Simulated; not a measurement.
# Ba (Im-3m, 1 atom in the cell): phonon inputs changed

Which inputs matter for the phonons of Ba (Im-3m, 1 atom in the cell), and which break the run?

Method: DFT PBE, scalar-relativistic, plane waves, norm-conserving pseudopotentials.

The database entry behind the starting cell differs from later determinations by our own check (0.1 to 0.3 % short, probably kX units), so it need not match the best structure at ambient conditions.

**1. The structure**

The structure is cubic, space group Im-3m (No. 229). Conventional cell: a = 5.019 Å, b = 5.019 Å, c = 5.019 Å, α = 90.00°, β = 90.00°, γ = 90.00°. Nearest to Ba lie 8 Ba at 4.35 Å.

Coordinates:

```cif
data_structure
_symmetry_space_group_name_H-M 'Im-3m'
_symmetry_Int_Tables_number 229
_cell_length_a 5.0186
_cell_length_b 5.0186
_cell_length_c 5.0186
_cell_angle_alpha 90.000
_cell_angle_beta 90.000
_cell_angle_gamma 90.000
_cell_volume 126.40
loop_
_atom_site_label
_atom_site_type_symbol
_atom_site_symmetry_multiplicity
_atom_site_Wyckoff_symbol
_atom_site_fract_x
_atom_site_fract_y
_atom_site_fract_z
_atom_site_occupancy
Ba1 Ba 2 a 0.00000 0.00000 0.00000 1
```

**2. Phonons on a q mesh**

The cell comes from relaxations at this level that are not shown. Stability and thermal properties need the whole zone. Linear response on a 4×4×4 q mesh gives force constants as far as a supercell of that size would.

input.yaml

```yaml
crystal:
  lattice:
    - [-2.5092860207, 2.5092860207, 2.5092860207]
    - [2.5092860207, -2.5092860207, 2.5092860207]
    - [2.5092860207, 2.5092860207, -2.5092860207]
  atoms:
    - { symbol: Ba, position: [0.0, 0.0, 0.0] }
kpoints:
  mp_grid: { grid: [12, 12, 12] }
hamiltonian:
  xc: pbe
  pseudopotentials: { kind: nc }
scf:
  occupations: { method: methfessel_paxton, width: 0.2 }
output:
  eigenvalues: true
phonons:
  method: dfpt
  qmesh: [4, 4, 4]
  temperatures: { t_max: 1000, t_step: 50 }
  qpath:
    path:
      - [[0.0, 0.0, 0.0], [0.5, -0.5, 0.5], [0.0, 0.0, 0.5], [0.0, 0.0, 0.0], [0.25, 0.25, 0.25], [0.5, -0.5, 0.5]]
      - [[0.25, 0.25, 0.25], [0.0, 0.0, 0.5]]
    npoints: 10
```

On the command line:

```bash
dft run input.yaml --threads 4 --pin off --max-ram 10240MiB --backend cpu --events-out ev --progress --plain --runs-dir out
```

Numbers of over 12 decimals in the logs are rounded to 6 here.

What it wrote:

```text
Engine: dft, aarch64-unknown-linux-gnu
Pseudopotentials: kind: nc
Pseudopotential: Ba, nc, valence charge 10, recommended cutoff 770 eV (normal), Ba.nc.paw
Functional definition: PBE
  parameter kappa = 0.804
  parameter beta = 0.066725
  exchange = pbe_x(kappa = kappa, mu = beta*pi^2/3)
  correlation = pbe_c(beta = beta)
Crystal: 1 atoms, lattice volume = 63.199 Å³
Basis set: ecut = 770 eV, 3055 PW (Γ), exchange–correlation on 80×80×80 points (8 copies of the dense FFT grid, shifted against one another)
Bands: 9, of which v1, the nominal top of the filled ones, is band 5 counted from 1 (4 counted from 0)
Symmetry: 48 space group operations
k-points: 72 of 1728
Non-local potential: Ba, projectors of the file, l = 0: 2, l = 1: 2, l = 2: 2, l = 3: 2
Initial density: superposition of atomic densities (chi_scale 0.1, normalization cell)
Initial wavefunctions: pseudopotential atomic-orbital guess
Functional: x = pbe(κ = 0.804, μ = 0.219515), c = pbe(β = 0.066725)
SCF iter   1: F=—  HF=-761.521081 eV  |F-HF|=—  |Δ(HF+E_count)|=         —  Δρ=5.10e-3  dr2=1.17e-2  ethr=3.10e-3  ⟨swp⟩=11.8  Hψ=8894  notcnv=0
preconditioner: auto → Kerker (q_TF=auto, 2.007 Å⁻¹)  [metal: Δε(μ)=0.017 eV  Ē_g=2.782 eV  σ=0.200 eV  W_gap=0.07  n_scr=12 (ndim 8)  ℏωp=6.6 eV  f_vac=0.000  D(μ)=1.27/eV (n_scr^D=12)]
SCF iter   2: F=—  HF=-761.523996 eV  |F-HF|=—  |Δ(HF+E_count)|=   2.92e-3  S|Δr|=    0.00e0  Δρ=3.16e-3  dr2=4.98e-3  ethr=1.17e-4  ⟨swp⟩=1.2  Hψ=1239  notcnv=0
SCF iter   3: F=—  HF=-761.526746 eV  |F-HF|=—  |Δ(HF+E_count)|=   2.75e-3  S|Δr|=    0.00e0  Δρ=5.83e-4  dr2=2.00e-4  ethr=4.98e-5  ⟨swp⟩=2.9  Hψ=1039  notcnv=0
SCF iter   4: F=—  HF=-761.526841 eV  |F-HF|=—  |Δ(HF+E_count)|=   9.54e-5  S|Δr|=    0.00e0  Δρ=3.48e-4  dr2=4.58e-5  ethr=2.00e-6  ⟨swp⟩=2.2  Hψ=1045  notcnv=0
SCF iter   5: F=—  HF=-761.526831 eV  |F-HF|=—  |Δ(HF+E_count)|=   9.93e-6  S|Δr|=    0.00e0  Δρ=6.64e-5  dr2=2.46e-6  ethr=4.58e-7  ⟨swp⟩=2.4  Hψ=1052  notcnv=0
SCF iter   6: F=—  HF=-761.526826 eV  |F-HF|=—  |Δ(HF+E_count)|=   4.87e-6  S|Δr|=    0.00e0  Δρ=6.85e-6  dr2=5.02e-8  ethr=2.46e-8  ⟨swp⟩=2.4  Hψ=1018  notcnv=0
SCF iter   7: F=—  HF=-761.526827 eV  |F-HF|=—  |Δ(HF+E_count)|=   1.06e-6  S|Δr|=    0.00e0  Δρ=2.08e-6  dr2=2.07e-9  ethr=5.02e-10  ⟨swp⟩=2.5  Hψ=1071  notcnv=0
SCF iter   8: F=—  HF=-761.526827 eV  |F-HF|=—  |Δ(HF+E_count)|=  9.85e-10  S|Δr|=    0.00e0  Δρ=4.06e-7  dr2=7.34e-11  ethr=2.07e-11  ⟨swp⟩=2.9  Hψ=1119  notcnv=0
SCF iter   9: F=-761.526827 eV  HF=-761.526827 eV  |F-HF|=3.41e-13  |Δ(HF+E_count)|=  5.58e-11  S|Δr|=    0.00e0  Δρ=4.46e-8  dr2=1.06e-12  ethr=1.00e-12  ⟨swp⟩=13.7  Hψ=5916  notcnv=0
SCF 1 converged in 9 iterations: F = -761.526827 eV  dr2 = 1.06e-12
NSCF: frozen V_eff on 72 k-points
NSCF: frozen V_eff on 163 k-points
DFPT response loops at q = (0, 0, 0) (fractional): preconditioner auto → Kerker (q_TF=auto, 2.007 Å⁻¹) (partly filled bands, converged f_vac=0.000); β = 1.00, the filter's whole step (`scf.mixing.beta` (0.50) is not read by the response loops under this deck's `scf.mixing.preconditioner`; to damp them name `kerker` or `kerker_dos`, under which they read `scf.mixing.beta`, and type it under 1.00, their step now; both keys bind the ground state too); Broyden in place of MSR1
NSCF: frozen V_eff on 1872 k-points
DFPT response loops at q = (0, 0, 0.25) (fractional): mixed as the last ones told, above
NSCF: frozen V_eff on 952 k-points
DFPT response loops at q = (0, 0, -0.5) (fractional): mixed as the last ones told, above
NSCF: frozen V_eff on 3456 k-points
DFPT response loops at q = (0, 0.25, 0.25) (fractional): mixed as the last ones told, above
NSCF: frozen V_eff on 524 k-points
DFPT response loops at q = (0.25, 0.25, 0.25) (fractional): mixed as the last ones told, above
NSCF: frozen V_eff on 1020 k-points
DFPT response loops at q = (0.25, 0.25, -0.25) (fractional): mixed as the last ones told, above
NSCF: frozen V_eff on 1872 k-points
DFPT response loops at q = (0.25, -0.5, -0.5) (fractional): mixed as the last ones told, above
NSCF: frozen V_eff on 326 k-points
DFPT response loops at q = (-0.5, -0.5, -0.5) (fractional): mixed as the last ones told, above
SCF converged after 9 iterations
Stability not checked: this state was not tested for a lower state beside it, because cold or Methfessel-Paxton smearing, or corrected tetrahedra, fill the levels in a way that the test cannot read (fill_not_monotonic; see scf.lower_state_search)
Free energy (F): -761.526827 eV
Harris-Foulkes:  -761.526827 eV  (|F-HF|=3.41e-13)
Internal energy: -761.528027 eV  (E = F + TS)
E sigma→0 (E₀):  -761.527127 eV
Entropy (-TS):   0.001200 eV (1.200 meV/atom)
Fermi energy:    5.847294 eV
--- Per-component energies (eV) ---
  E_band       = -84.749652
  E_kinetic    = 176.189332
  E_local      = -460.016700  (includes V_loc(G=0)·N_el)
  E_nonlocal   = 105.089046
  E_hartree    = 116.859915
  E_xc         = -177.552188
  E_vxc        = -139.731142  (∫ρ·V_xc dr)
  E_ewald      = -522.097432
  E_smearing   = 0.001200  (= −TS)
  E_closure    = -0.000000  (closes the sum)
  Σ components = -761.526827   (vs F -761.526827, Δ=0.00e0)
--- Band table (eV; the first three rows and the last of 72) ---
  k-point 0: bands = ["-23.0275", "-7.9699", "-7.9699", "-7.9699", "3.1174", "7.6959", "7.6959", "7.6959", "9.0934"]
  k-point 1: bands = ["-23.0247", "-8.0026", "-7.9799", "-7.9701", "3.2469", "7.5829", "7.6288", "7.8205", "8.8873"]
  k-point 2: bands = ["-23.0169", "-8.0903", "-8.0073", "-7.9706", "3.6099", "7.3178", "7.3580", "8.1874", "8.7225"]
  k-point 71: bands = ["-22.9532", "-8.2862", "-8.2862", "-8.2862", "5.3255", "5.3255", "9.8713", "9.8713", "9.8713"]
--- Phonons (Γ-DFPT): 1 representative perturbation + reference (Σ response iterations 2) ---
  ASR residual: 2.113e-5 → 0.000e0 eV/Å²; symmetrization residual: 1.016e-20 eV/Å²
  ASR residual per site (eV/Å²): 2.11e-5
  Γ frequencies (cm⁻¹): 0.00 0.00 0.00
--- Phonons (arbitrary-q DFPT): 8 irreducible q on the 4×4×4 mesh ---
  q = [0.0000, 0.0000, 0.0000] (star 1, of the zone-centre solve; hermiticity 1.87e-24, symmetrization 8.02e-16): 0.00 0.00 0.00
  q = [0.0000, 0.0000, 0.2500] (star 12, 2 solved perturbations in 1446 linear systems a pass and spin channel, the states on 936 of 1728 k-point pairs; hermiticity 7.74e-8, symmetrization 1.61e-8, the responses' own estimated error 2.8e-4 eV/Å²): 18.06 36.35 51.36
  q = [0.0000, 0.0000, -0.5000] (star 6, 2 solved perturbations in 756 linear systems a pass and spin channel, the states on 476 of 1728 k-point pairs; hermiticity 3.15e-8, symmetrization 1.45e-8, the responses' own estimated error 2.7e-4 eV/Å²): 24.37 52.27 74.91
  q = [0.0000, 0.2500, 0.2500] (star 24, 2 solved perturbations in 2664 linear systems a pass and spin channel, the states on 1728 of 1728 k-point pairs; hermiticity 1.05e-6, symmetrization 9.62e-15, the responses' own estimated error 2.8e-4 eV/Å²): 35.39 53.87 68.79
  q = [0.2500, 0.2500, 0.2500] (star 2, 1 solved perturbation on 262 of 1728 k-point pairs; hermiticity 1.07e-9, symmetrization 5.37e-10, the responses' own estimated error 2.5e-4 eV/Å²): 55.88 55.88 55.88
  q = [0.2500, 0.2500, -0.2500] (star 6, 2 solved perturbations in 804 linear systems a pass and spin channel, the states on 510 of 1728 k-point pairs; hermiticity 8.48e-8, symmetrization 4.37e-8, the responses' own estimated error 2.2e-4 eV/Å²): 46.41 51.17 51.17
  q = [0.2500, -0.5000, -0.5000] (star 12, 2 solved perturbations in 1446 linear systems a pass and spin channel, the states on 936 of 1728 k-point pairs; hermiticity 6.79e-9, symmetrization 5.26e-9, the responses' own estimated error 2.4e-4 eV/Å²): 47.62 63.09 74.54
  q = [-0.5000, -0.5000, -0.5000] (star 1, 1 solved perturbation on 163 of 1728 k-point pairs; hermiticity 6.13e-9, symmetrization 3.07e-9, the responses' own estimated error 2.5e-4 eV/Å²): 74.43 74.43 74.43
  sum rule: each row above includes the acoustic sum rule's correction from the zone centre's row sums; it moved no ω² by more than (0.20 cm⁻¹)²
  mesh force constants: q→R imaginary residual 0.00e0; ASR residual 2.113e-5 → 0.000e0 eV/Å²; symmetrization residual 6.661e-16 eV/Å²
  interpolated dispersion: 62 rows × 3 modes
  density of states and harmonic sums: on the 20×20×20 q-mesh, interpolated from the force constants of a 4×4×4 supercell (no non-analytic term)
  largest difference from the sums on the solved wave vectors: F 1.51e-2 eV, S 1.91e-5 and C_V 4.01e-6 eV/K
  zero-point energy: 0.009380 eV/cell   skipped modes (ω ≤ 0): 3   left out of the sums: 1.25e-4 of the cell's modes: C_V's classical limit lies that fraction below 3 k_B per atom; for a crystal, a wire or a layer, F and S can be off by more, and a phonons.interpolated_qmesh denser along its periods is the remedy for the sampling
```

Wall time 2.4 min (4 threads of Arm Neoverse V1, shared host); peak memory 4.3 GiB.

The column dr2 measures how far the density is from self-consistency, as an energy; F and HF (Harris–Foulkes) agree once it is small.

Numbers from this step:

- volume per atom: 63.20 Å³
- gap on the k-mesh: 0 eV
- sum-rule residual before enforcement: 2.11e-5 eV/Å²
- lowest frequency on the path: 0 cm⁻¹
- highest frequency on the path or at a solved wavevector: 74.91 cm⁻¹
- mean frequency: 50.5 cm⁻¹
- Debye temperature (second moment): 98 K
- logarithmic mean frequency: 47.3 cm⁻¹
- lowest mode on the q mesh (acoustic modes at Γ apart): 18.06 cm⁻¹
- zero-point energy per atom: 9.38 meV
- heat capacity at 300 K: 24.81 J/(mol atoms K)
- vibrational entropy at 300 K: 62.03 J/(mol atoms K)

Frequencies (cm⁻¹) solved at each irreducible wavevector; negative means imaginary. Frequencies by wavevector, by row:

| q in reciprocal lattice units | star | mode 1 | mode 2 | mode 3 |
| --- | --- | --- | --- | --- |
| 0 0 0 | 1 | 0 | 0 | 0 |
| 0 0 0.25 | 12 | 18.1 | 36.4 | 51.4 |
| 0 0 -0.5 | 6 | 24.4 | 52.3 | 74.9 |
| 0 0.25 0.25 | 24 | 35.4 | 53.9 | 68.8 |
| 0.25 0.25 0.25 | 2 | 55.9 | 55.9 | 55.9 |
| 0.25 0.25 -0.25 | 6 | 46.4 | 51.2 | 51.2 |
| 0.25 -0.5 -0.5 | 12 | 47.6 | 63.1 | 74.5 |
| -0.5 -0.5 -0.5 | 1 | 74.4 | 74.4 | 74.4 |

Symmetry leaves 8 wavevectors to solve. The lowest mode among them, the acoustic zeros apart, lies at q = (0, 0, 0.25) and is real, 18.1 cm⁻¹.

**3. Test: a supercell key**

The change under test: a supercell key. Against the base run the input also has no q mesh and a cap on SCF iterations.

input.yaml, the sections that differ from step 2:

```yaml
scf:
  occupations: { method: methfessel_paxton, width: 0.2 }
  max_iter: 70
phonons:
  method: dfpt
  supercell: [2, 2, 2]
# crystal, kpoints, hamiltonian, output: as in step 2
```

What it wrote:

```text
Error: invalid value for `phonons.supercell`: set with method: dfpt — a finite-displacement knob: the key is read under method: fd alone, which displaces atoms in that supercell; dfpt displaces nothing. How far the force constants reach is set under fd by supercell's repeats or qmesh's divisions, and under dfpt by the divisions of qmesh, the mesh of wave vectors that it solves, the costly one; without qmesh dfpt forms no density of states and no thermodynamic sums. Remove supercell
```

Elapsed: 0.02 s, on 4 threads; peak memory 0.031 GiB.

The program refused the input before any cycle.

The program's message: “Error: invalid value for `phonons.supercell`: set with method: dfpt — a finite-displacement knob: the key is read under method: fd alone, which displaces atoms in that supercell; dfpt displaces nothin …”

The fault put into the input: a supercell asked of linear response.

**4. Test: cold smearing 0.2 eV**

The change under test: cold smearing 0.2 eV. Smearing changes how the states near the Fermi level or the gap screen a displacement. Against the base run the input also has a 2×2×2 q mesh.

input.yaml, the sections that differ from step 3:

```yaml
scf:
  occupations: { method: cold, width: 0.2 }
phonons:
  method: dfpt
  qmesh: [2, 2, 2]
  temperatures: { t_max: 1000, t_step: 50 }
  qpath:
    path:
      - [[0.0, 0.0, 0.0], [0.5, -0.5, 0.5], [0.0, 0.0, 0.5], [0.0, 0.0, 0.0], [0.25, 0.25, 0.25], [0.5, -0.5, 0.5]]
      - [[0.25, 0.25, 0.25], [0.0, 0.0, 0.5]]
    npoints: 10
# crystal, kpoints, hamiltonian, output: as in step 3
```

What it wrote:

```text
[...]
Crystal: 1 atoms, lattice volume = 63.199 Å³
Basis set: ecut = 770 eV, 3055 PW (Γ), exchange–correlation on 80×80×80 points (8 copies of the dense FFT grid, shifted against one another)
Bands: 9, of which v1, the nominal top of the filled ones, is band 5 counted from 1 (4 counted from 0)
[... 1 set-up line as in the run before ...]
k-points: 72 of 1728
[...]
SCF iter   1: F=—  HF=-761.518722 eV  |F-HF|=—  |Δ(HF+E_count)|=         —  Δρ=5.10e-3  dr2=1.17e-2  ethr=3.10e-3  ⟨swp⟩=11.8  Hψ=8894  notcnv=0
[...]
SCF iter   9: F=-761.524473 eV  HF=-761.524473 eV  |F-HF|=3.41e-13  |Δ(HF+E_count)|=  1.58e-10  S|Δr|=    0.00e0  Δρ=4.70e-8  dr2=1.25e-12  ethr=1.00e-12  ⟨swp⟩=13.8  Hψ=5976  notcnv=0
SCF 1 converged in 9 iterations: F = -761.524473 eV  dr2 = 1.25e-12
NSCF: frozen V_eff on 72 k-points
[...]
SCF converged after 9 iterations
[...]
Free energy (F): -761.524473 eV
[...]
Internal energy: -761.530876 eV  (E = F + TS)
E sigma→0 (E₀):  -761.526607 eV
Entropy (-TS):   0.006403 eV (6.403 meV/atom)
Fermi energy:    5.845893 eV
[...]
--- Band table (eV; the first three rows and the last of 72) ---
[...]
ASR residual: 2.464e-5 → 0.000e0 eV/Å²; symmetrization residual: 1.016e-20 eV/Å²
  ASR residual per site (eV/Å²): 2.46e-5
  Γ frequencies (cm⁻¹): 0.00 0.00 0.00
--- Phonons (arbitrary-q DFPT): 3 irreducible q on the 2×2×2 mesh ---
[...]
interpolated dispersion: 62 rows × 3 modes
[...]
```

Run time: 28 s. Hardware: 4 threads; peak memory 1.5 GiB; 1.8 min of CPU time.

This step gave:

```yaml
sum_rule_residual_before_enforcement: 2.46e-5 eV/Å²
highest_frequency_on_the_path_or_at_a_solved_wavevector: 74.94 cm⁻¹
mean_frequency: 51.6 cm⁻¹
debye_temperature_second_moment: 100 K
logarithmic_mean_frequency: 48.4 cm⁻¹
lowest_mode_on_the_q_mesh_acoustic_modes_at_gamma_apart: 23.72 cm⁻¹
zero_point_energy_per_atom: 9.58 meV
heat_capacity_at_300_k: 24.8 J/(mol atoms K)
vibrational_entropy_at_300_k: 61.45 J/(mol atoms K)
```

Frequencies (cm⁻¹) solved at each irreducible wavevector; negative means imaginary. Frequencies by wavevector, by row:

```csv
q in reciprocal lattice units,star,mode 1,mode 2,mode 3
0 0 0,1,0,0,0
0 0 -0.5,6,23.7,52.4,74.9
-0.5 -0.5 -0.5,1,74.5,74.5,74.5
```

With cold smearing 0.2 eV the modes at the wavevectors that both meshes hold move by up to 0.7 cm⁻¹.

**5. Test: a typed displacement of 0.002 Å**

The change under test: a typed displacement of 0.002 Å. A short step drowns in force noise and a long one picks up anharmonic terms. Against the base run the input also has finite displacements, to which this key belongs, in place of linear response, in a 2×2×2 supercell.

Changes to input.yaml since step 4:

```diff
@@ -13,3 +13,3 @@
 scf:
-  occupations: { method: cold, width: 0.2 }
+  occupations: { method: methfessel_paxton, width: 0.2 }
 output:
@@ -17,4 +17,4 @@
 phonons:
-  method: dfpt
-  qmesh: [2, 2, 2]
+  method: fd
+  supercell: [2, 2, 2]
   temperatures: { t_max: 1000, t_step: 50 }
@@ -25 +25,2 @@
     npoints: 10
+  amplitude: 0.002
```

What it wrote:

```text
[...]
Crystal: 8 atoms, lattice volume = 505.592 Å³
Basis set: ecut = 770 eV, 24499 PW (Γ), exchange–correlation on 160×160×160 points (8 copies of the dense FFT grid, shifted against one another)
Bands: 62, of which v1, the nominal top of the filled ones, is band 40 counted from 1 (39 counted from 0)
Symmetry: 384 space group operations
k-points: 16 of 216
[...]
SCF iter   1: F=—  HF=-6092.214618 eV  |F-HF|=—  |Δ(HF+E_count)|=         —  Δρ=3.63e-8  dr2=3.76e-12  ethr=1.00e-12  ⟨swp⟩=3.5  Hψ=2624  notcnv=0
[...]
SCF iter   2: F=-6092.214618 eV  HF=-6092.214618 eV  |F-HF|=3.64e-12  |Δ(HF+E_count)|=  3.64e-12  S|Δr|=    0.00e0  Δρ=2.16e-8  dr2=1.48e-12  ethr=1.00e-12  ⟨swp⟩=3.1  Hψ=2085  notcnv=0
SCF 1 converged in 2 iterations: F = -6092.214618 eV  dr2 = 1.48e-12
Symmetry: 8 space group operations
k-points: 30 of 216 (time reversal used)
iter 1 solved again at ethr=8.36e-9 eV; its pass at ethr=3.10e-3 eV (dr2=6.69e-6 eV) is discarded
[...]
SCF iter   7: F=-6092.214615 eV  HF=-6092.214615 eV  |F-HF|=9.09e-13  |Δ(HF+E_count)|=  9.09e-13  S|Δr|=    0.00e0  Δρ=5.96e-9  dr2=2.81e-13  ethr=1.00e-12  ⟨swp⟩=8.8  Hψ=7732  notcnv=0
SCF 2 converged in 7 iterations: F = -6092.214615 eV  dr2 = 2.81e-13
SCF converged after 2 iterations
[...]
Free energy (F): -6092.214618 eV
[...]
Internal energy: -6092.224215 eV  (E = F + TS)
E sigma→0 (E₀):  -6092.217017 eV
Entropy (-TS):   0.009597 eV (1.200 meV/atom)
Fermi energy:    5.847294 eV
[...]
--- Band table (eV; the first three rows and the last of 16) ---
  k-point 0: bands = [... 36 lower, 4.9763, 4.9763, 4.9763, 5.3255, 5.3255, 6.5595, 6.5595, 6.5595, ... 18 higher]
  k-point 1: bands = [... 36 lower, 5.0599, 5.0599, 5.0942, 5.3982, 5.4100, 6.5717, 6.5717, 6.5717, ... 18 higher]
  k-point 2: bands = [... 36 lower, 5.2716, 5.2716, 5.3905, 5.5678, 5.6541, 6.4794, 6.5018, 6.5018, ... 18 higher]
  k-point 15: bands = [... 36 lower, 4.9600, 4.9600, 6.3823, 6.3823, 6.3823, 6.3823, 6.3823, 6.3823, ... 18 higher]
--- Phonons: 1 displaced member + reference (amplitude 0.002 Å, Σ member SCF iterations 7) ---
  symmetry images taken by strict's conditions (phonons.symmetry_images: auto; settled by no image being taken that strict refuses)
  ASR residual: 6.873e-7 → 0.000e0 eV/Å²; symmetrization residual: 4.441e-16 eV/Å²
  largest component of a force at the reference: 1.2e-29 eV/Å
  ASR residual per site (eV/Å²): 6.87e-7
  Γ frequencies (cm⁻¹): 0.00 0.00 0.00
[...]
```

Run time: 61 s. Hardware: 4 threads; peak memory 2.9 GiB; 4 min of CPU time.

Numbers from this step:

* atoms in the supercell: 8
* sum-rule residual before enforcement: 6.87e-7 eV/Å²
* highest frequency on the path or at a solved wavevector: 74.9 cm⁻¹
* Debye temperature (second moment): 101 K
* logarithmic mean frequency: 48.5 cm⁻¹
* zero-point energy per atom: 9.6 meV
* vibrational entropy at 300 K: 61.39 J/(mol atoms K)

With no gap, or one that is small against the smearing, the frequencies hang on the k mesh and the smearing, most of all near Kohn anomalies.

**6. Summary of results**

| Item | Value |
| --- | --- |
| highest frequency, base (4×4×4) | 74.9 cm⁻¹ |
| highest frequency, cold smearing 0.2 eV (2×2×2) | 74.9 cm⁻¹ |
| highest frequency, a typed displacement of 0.002 Å (2×2×2) | 74.9 cm⁻¹ |

What this shows: With a supercell key the run was refused at the start: a supercell asked of linear response. With cold smearing 0.2 eV the modes at the wavevectors that both meshes hold move by up to 0.7 cm⁻¹. With no gap, or one that is small against the smearing, the frequencies hang on the k mesh and the smearing, most of all near Kohn anomalies. Spin-orbit coupling is left out, which can matter for the heavy elements here. These are harmonic frequencies at zero temperature: anharmonic shifts, linewidths and thermal expansion are left out.

[Logs are printed without paths, hosts, clocks, repeated set-up lines and the standing remarks that a program may print on its own settings, such as how far it seeks lower states.]

[Hosts, paths, dates, database ids (printed as entryN), source tags and the programs' standing remarks are cut or masked in the printed files.]
